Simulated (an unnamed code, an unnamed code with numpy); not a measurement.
# Ta2O5: deformation potentials from strained cells, part 2 of 2

What does a small strain do to the gap and valleys of Ta2O5? The cell was relaxed beforehand at this level; its volume lies 4.3 % under that of the starting entry.

unnamed code; DFT PBEsol, scalar-relativistic, plane waves, PAW; PAW set soft_1.

So far. Step 5 (Strained cell: uniform, -0.5 %): The pressure is 1.76 GPa.

### Step 8. Strained cell: along y, +0.5 %

A stretch along y gives the potentials and stresses for that axis.

The cell differs from the one that the last finished run ended in (a 5.420 → 5.447 Å, b 5.420 → 5.447 Å, c 5.816 → 5.830 Å).

Contents of input.yaml:

```yaml
crystal:
  lattice:
    - [4.2808910003, -3.3663290734, 0.0949886987]
    - [4.2808910003, 3.3663290734, 0.0949886987]
    - [-3.9498564957, 0.0, 4.2878130745]
  atoms:
    - { symbol: Ta, position: [0.2345224817, 0.2033982403, 0.1192270176] }
    - { symbol: Ta, position: [0.7966017597, 0.7654775183, 0.8807729824] }
    - { symbol: O, position: [0.5156742795, 0.4843257205, 0.5] }
    - { symbol: O, position: [0.5155034576, 0.9844165785, 0.9998807464] }
    - { symbol: O, position: [0.9251457581, 0.8940331581, 0.721663457] }
    - { symbol: O, position: [0.1059668419, 0.0748542419, 0.278336543] }
    - { symbol: O, position: [0.0155834215, 0.4844965424, 0.0001192536] }
kpoints:
  mp_grid: { grid: [4, 4, 4] }
hamiltonian:
  xc: pbesol
  pseudopotentials: { kind: paw, paw: { folder: soft_1 }, xc_functional: pbe }
scf:
  occupations: { method: gaussian, width: 0.01 }
  n_extra_bands: 8
output:
  forces: true
  stress: true
  eigenvalues: true
  eigenstates: { kpoints: [[0.5, 0.5, 0.5], [0.0, 0.0, 0.0]] }
  write_potential: true
  volumetric_format: npy
basis:
  ecutwfc: 600.0
relax:
  adjacent_minimum: "off"
  f_tol: 0.002
  max_steps: 30
```

Started as:

```
$ dft run input.yaml --threads 4 --pin off --max-ram 16384MiB --backend cpu --events-out ev --progress --plain --runs-dir out
```

Numbers of over 12 decimals in the logs are rounded to 6 here.

The program printed:

```text
[...]
Crystal: 7 atoms, lattice volume = 126.108 Å³
Basis set: ecut = 600 eV, 4193 PW (Γ), exchange–correlation on 90×90×96 points (8 copies of the dense FFT grid, shifted against one another)
Bands: 36, of which v1, the nominal top of the filled ones, is band 28 counted from 1 (27 counted from 0)
Symmetry: 2 space group operations
[...]
atoms:
    - { symbol: Ta, position: [0.234566, 0.203427, 0.118170] }
    - { symbol: Ta, position: [0.796573, 0.765434, 0.881830] }
    - { symbol: O, position: [0.515585, 0.484415, 0.5] }
    - { symbol: O, position: [0.515561, 0.984423, 0.999986] }
    - { symbol: O, position: [0.924665, 0.893529, 0.721923] }
    - { symbol: O, position: [0.106471, 0.075335, 0.278077] }
    - { symbol: O, position: [0.015577, 0.484439, 1.4259176685831737e-5] }
[key lines of the parts left out:]
SCF converged after 5 iterations
Free energy (F): -22425.606215 eV
Fermi energy:    4.844900 eV
P = ⅓ Tr σ = -0.6572 GPa (-6.572 kbar)
```

Elapsed: 21 s, on 4 threads of Arm Neoverse V1, shared host; peak memory 0.58 GiB; 79 s of CPU time.

From the run's Fermi level; bands 1 to 28 are filled. Levels at the listed points:

| k1 | k2 | k3 | band 26 (eV) | band 27 (eV) | band 28 (eV) | band 29 (eV) | band 30 (eV) | band 31 (eV) |
| --- | --- | --- | --- | --- | --- | --- | --- | --- |
| 0.5 | 0.5 | 0.5 | -2.115 | -1.881 | -1.761 | 1.608 | 2.501 | 3.669 |
| 0 | 0 | 0 | -2.31 | -1.76 | -1.608 | 1.936 | 2.099 | 3.386 |

### Step 9. Strained cell: along y, -0.5 %

The same strain reversed: the difference of the two runs gives the linear term.

The cell differs from the one that the last finished run ended in (a 5.447 → 5.426 Å, b 5.447 → 5.426 Å, γ 76.3 → 75.8°).

input.yaml, as its differences from that of step 8:

```diff
@@ -2,4 +2,4 @@
   lattice:
-    - [4.2808910003, -3.3663290734, 0.0949886987]
-    - [4.2808910003, 3.3663290734, 0.0949886987]
+    - [4.2808910003, -3.3328332618, 0.0949886987]
+    - [4.2808910003, 3.3328332618, 0.0949886987]
     - [-3.9498564957, 0.0, 4.2878130745]
```

The program printed:

```text
[...]
Crystal: 7 atoms, lattice volume = 124.854 Å³
Basis set: ecut = 600 eV, 4153 PW (Γ), exchange–correlation on 90×90×96 points (8 copies of the dense FFT grid, shifted against one another)
Bands: 36, of which v1, the nominal top of the filled ones, is band 28 counted from 1 (27 counted from 0)
Symmetry: 2 space group operations
[...]
atoms:
    - { symbol: Ta, position: [0.234488, 0.203346, 0.120293] }
    - { symbol: Ta, position: [0.796654, 0.765512, 0.879707] }
    - { symbol: O, position: [0.515577, 0.484423, 0.5] }
    - { symbol: O, position: [0.515567, 0.984427, 0.999992] }
    - { symbol: O, position: [0.925677, 0.894539, 0.721413] }
    - { symbol: O, position: [0.105461, 0.074323, 0.278587] }
    - { symbol: O, position: [0.015573, 0.484433, 7.608860171830559e-6] }
[key lines of the parts left out:]
SCF converged after 4 iterations
Free energy (F): -22425.606269 eV
Fermi energy:    4.955531 eV
P = ⅓ Tr σ = 0.6573 GPa (6.573 kbar)
```

Wall time 24 s (4 threads); peak memory 0.57 GiB; 92 s of CPU time.

From the run's Fermi level; bands 1 to 28 are filled. Levels at the listed points:

| k1 | k2 | k3 | band 26 (eV) | band 27 (eV) | band 28 (eV) | band 29 (eV) | band 30 (eV) | band 31 (eV) |
| --- | --- | --- | --- | --- | --- | --- | --- | --- |
| 0.5 | 0.5 | 0.5 | -2.127 | -1.893 | -1.783 | 1.628 | 2.567 | 3.702 |
| 0 | 0 | 0 | -2.319 | -1.792 | -1.628 | 1.953 | 2.084 | 3.426 |

### Step 10. Strained cell: along z, +0.5 %

A stretch along z gives the potentials and stresses for that axis.

The cell differs from the one that the last finished run ended in (c 5.830 → 5.846 Å, γ 75.8 → 76.1°; other edges change by under 0.2 %).

input.yaml, as its differences from that of step 9:

```diff
@@ -2,5 +2,5 @@
   lattice:
-    - [4.2808910003, -3.3328332618, 0.0949886987]
-    - [4.2808910003, 3.3328332618, 0.0949886987]
-    - [-3.9498564957, 0.0, 4.2878130745]
+    - [4.2808910003, -3.3495811676, 0.0954636422]
+    - [4.2808910003, 3.3495811676, 0.0954636422]
+    - [-3.9498564957, 0.0, 4.3092521399]
   atoms:
```

The program printed:

```text
[...]
Crystal: 7 atoms, lattice volume = 126.108 Å³
Basis set: ecut = 600 eV, 4197 PW (Γ), exchange–correlation on 90×90×96 points (8 copies of the dense FFT grid, shifted against one another)
Bands: 36, of which v1, the nominal top of the filled ones, is band 28 counted from 1 (27 counted from 0)
Symmetry: 2 space group operations
[...]
atoms:
    - { symbol: Ta, position: [0.235092, 0.203961, 0.120198] }
    - { symbol: Ta, position: [0.796039, 0.764908, 0.879802] }
    - { symbol: O, position: [0.515631, 0.484369, 0.500000] }
    - { symbol: O, position: [0.515533, 0.984419, 0.999936] }
    - { symbol: O, position: [0.926116, 0.894993, 0.723447] }
    - { symbol: O, position: [0.105007, 0.073884, 0.276553] }
    - { symbol: O, position: [0.015581, 0.484467, 6.418380360560978e-5] }
[key lines of the parts left out:]
SCF converged after 4 iterations
Free energy (F): -22425.607246 eV
Fermi energy:    4.841041 eV
P = ⅓ Tr σ = -0.4382 GPa (-4.382 kbar)
```

Elapsed: 31 s, on 4 threads; peak memory 0.57 GiB; 2 min of CPU time.

From the run's Fermi level; bands 1 to 28 are filled. Levels at the listed points:

| k1 | k2 | k3 | band 26 (eV) | band 27 (eV) | band 28 (eV) | band 29 (eV) | band 30 (eV) | band 31 (eV) |
| --- | --- | --- | --- | --- | --- | --- | --- | --- |
| 0.5 | 0.5 | 0.5 | -2.11 | -1.888 | -1.774 | 1.622 | 2.528 | 3.701 |
| 0 | 0 | 0 | -2.307 | -1.76 | -1.622 | 1.93 | 2.092 | 3.422 |

The relaxation ends 0.3 meV an atom lower, with a largest force component of 4.7e-4 eV/Å.

### Step 11. Strained cell: along z, -0.5 %

The same strain reversed: the difference of the two runs gives the linear term.

The cell differs from the one that the last finished run ended in (c 5.846 → 5.814 Å, α 121.3 → 121.5°, β 121.3 → 121.5°).

input.yaml, as its differences from that of step 10:

```diff
@@ -2,5 +2,5 @@
   lattice:
-    - [4.2808910003, -3.3495811676, 0.0954636422]
-    - [4.2808910003, 3.3495811676, 0.0954636422]
-    - [-3.9498564957, 0.0, 4.3092521399]
+    - [4.2808910003, -3.3495811676, 0.0945137552]
+    - [4.2808910003, 3.3495811676, 0.0945137552]
+    - [-3.9498564957, 0.0, 4.2663740091]
   atoms:
```

The program printed:

```text
[...]
Crystal: 7 atoms, lattice volume = 124.854 Å³
Basis set: ecut = 600 eV, 4153 PW (Γ), exchange–correlation on 90×90×96 points (8 copies of the dense FFT grid, shifted against one another)
Bands: 36, of which v1, the nominal top of the filled ones, is band 28 counted from 1 (27 counted from 0)
Symmetry: 2 space group operations
[...]
atoms:
    - { symbol: Ta, position: [0.233952, 0.202817, 0.118223] }
    - { symbol: Ta, position: [0.797183, 0.766048, 0.881777] }
    - { symbol: O, position: [0.515601, 0.484399, 0.500000] }
    - { symbol: O, position: [0.515549, 0.984417, 0.999966] }
    - { symbol: O, position: [0.924160, 0.893031, 0.719852] }
    - { symbol: O, position: [0.106969, 0.075840, 0.280148] }
    - { symbol: O, position: [0.015583, 0.484451, 3.3771895832130847e-5] }
[key lines of the parts left out:]
SCF converged after 4 iterations
Free energy (F): -22425.607245 eV
Fermi energy:    4.959433 eV
P = ⅓ Tr σ = 0.4415 GPa (4.415 kbar)
```

The job ended after 32 s (4 threads; peak memory 0.58 GiB; 2.1 min of CPU time).

From the run's Fermi level; bands 1 to 28 are filled. Levels at the listed points:

| k1 | k2 | k3 | band 26 (eV) | band 27 (eV) | band 28 (eV) | band 29 (eV) | band 30 (eV) | band 31 (eV) |
| --- | --- | --- | --- | --- | --- | --- | --- | --- |
| 0.5 | 0.5 | 0.5 | -2.133 | -1.886 | -1.77 | 1.614 | 2.539 | 3.67 |
| 0 | 0 | 0 | -2.323 | -1.791 | -1.614 | 1.96 | 2.092 | 3.389 |

The relaxation ends 0.3 meV an atom lower, with a largest force component of 0.0015 eV/Å.

### Step 12. Deformation potentials

Levels of different cells share no zero. Differences between bands need none; single edges are taken against the potential at the nuclei and a deep semicore band.

This step: DFT PBEsol, scalar-relativistic, plane waves, PAW; PAW set soft_1 (unnamed code with numpy post-processing).

Numbers from this step:

* modulus for uniform scaling (Voigt): 114 GPa
* conduction volume potential: 1.513 eV, from the deepest semicore band
* valence volume potential: 3.472 eV, from the deepest semicore band
* longitudinal constants: 169.8, 210.3, 107.9 GPa, along x, y and z of the run's Cartesian frame, ions relaxed
* effective acoustic potentials: 1.52, 4.22 eV, electrons and holes, as the scattering model takes them: the volume part, with a shear part where a uniaxial potential or b and d were obtained; below cubic symmetry the r.m.s. over the strain directions that were run, each counted once
* volume deformation potential of the gap: -1.959 eV, dE_gap/dlnV

Central differences at +-0.005; hydro per unit volume strain; mean over a degenerate set; potential at the nuclei: smooth potential under a Gaussian of 0.2 Å, mean over atoms; neither reference gives absolute potentials. Deformation, by row:

| strain | band | point | kx (Å⁻¹) | ky (Å⁻¹) | kz (Å⁻¹) | dE/d(strain), from the electrostatic potential at the nuclei (eV) | the same from the deepest semicore band (eV) | lowest branch less the mean (eV) | highest branch less the mean (eV) |
| --- | --- | --- | --- | --- | --- | --- | --- | --- | --- |
| hydro | conduction | M_2 | -0.735 | 0 | 0.056 | -0.871 | 1.513 | - | - |
| hydro | valence | Γ | 0 | 0 | 0 | 1.088 | 3.472 | - | - |
| xx | conduction | M_2 | -0.735 | 0 | 0.056 | -1.19 | 1.459 | - | - |
| xx | valence | Γ | 0 | 0 | 0 | 2.181 | 4.83 | - | - |
| yy | conduction | M_2 | -0.735 | 0 | 0.056 | -1.595 | 1.4 | - | - |
| yy | valence | Γ | 0 | 0 | 0 | 2.48 | 5.475 | - | - |
| zz | conduction | M_2 | -0.735 | 0 | 0.056 | 0.175 | 1.692 | - | - |
| zz | valence | Γ | 0 | 0 | 0 | -1.387 | 0.13 | - | - |

One per cent more volume, by uniform scaling, moves the gap of 3.24 eV by -20 meV.

### Step 13. Results

- modulus for uniform scaling (Voigt): 114 GPa
- conduction volume potential: 1.513 eV, from the deepest semicore band
- valence volume potential: 3.472 eV, from the deepest semicore band
- longitudinal constants: 169.8, 210.3, 107.9 GPa, along x, y and z of the run's Cartesian frame, ions relaxed
- effective acoustic potentials: 1.52, 4.22 eV, electrons and holes, as the scattering model takes them: the volume part, with a shear part where a uniaxial potential or b and d were obtained; below cubic symmetry the r.m.s. over the strain directions that were run, each counted once
- volume deformation potential of the gap: -1.959 eV, dE_gap/dlnV

What this shows: The gap changes by -1.96 eV per unit of uniform volume strain; no pressure coefficient is given, since the simple scheme used here fails for monoclinic and triclinic cells, for very soft cells and where levels near the edge can cross. Uniform shrinking of the cell opens the gap. Differences between bands need no reference. Shifts of a single edge depend on the reference, and neither one used here is absolute. Spin–orbit coupling is left out, which can shift and split bands of the heavier elements. The PAW files were made for PBE, whichever functional acts on the valence electrons. The relaxation ended in space group C2/m.

[Launcher and loader lines and one remark on files are left out of these logs.]

[Logs are printed without paths, hosts, clocks, repeated set-up lines and the standing remarks that a program may print on its own settings, such as how far it seeks lower states.]

[Hosts, paths, dates, database ids (printed as entryN), source tags and the programs' standing remarks are cut or masked in the printed files.]
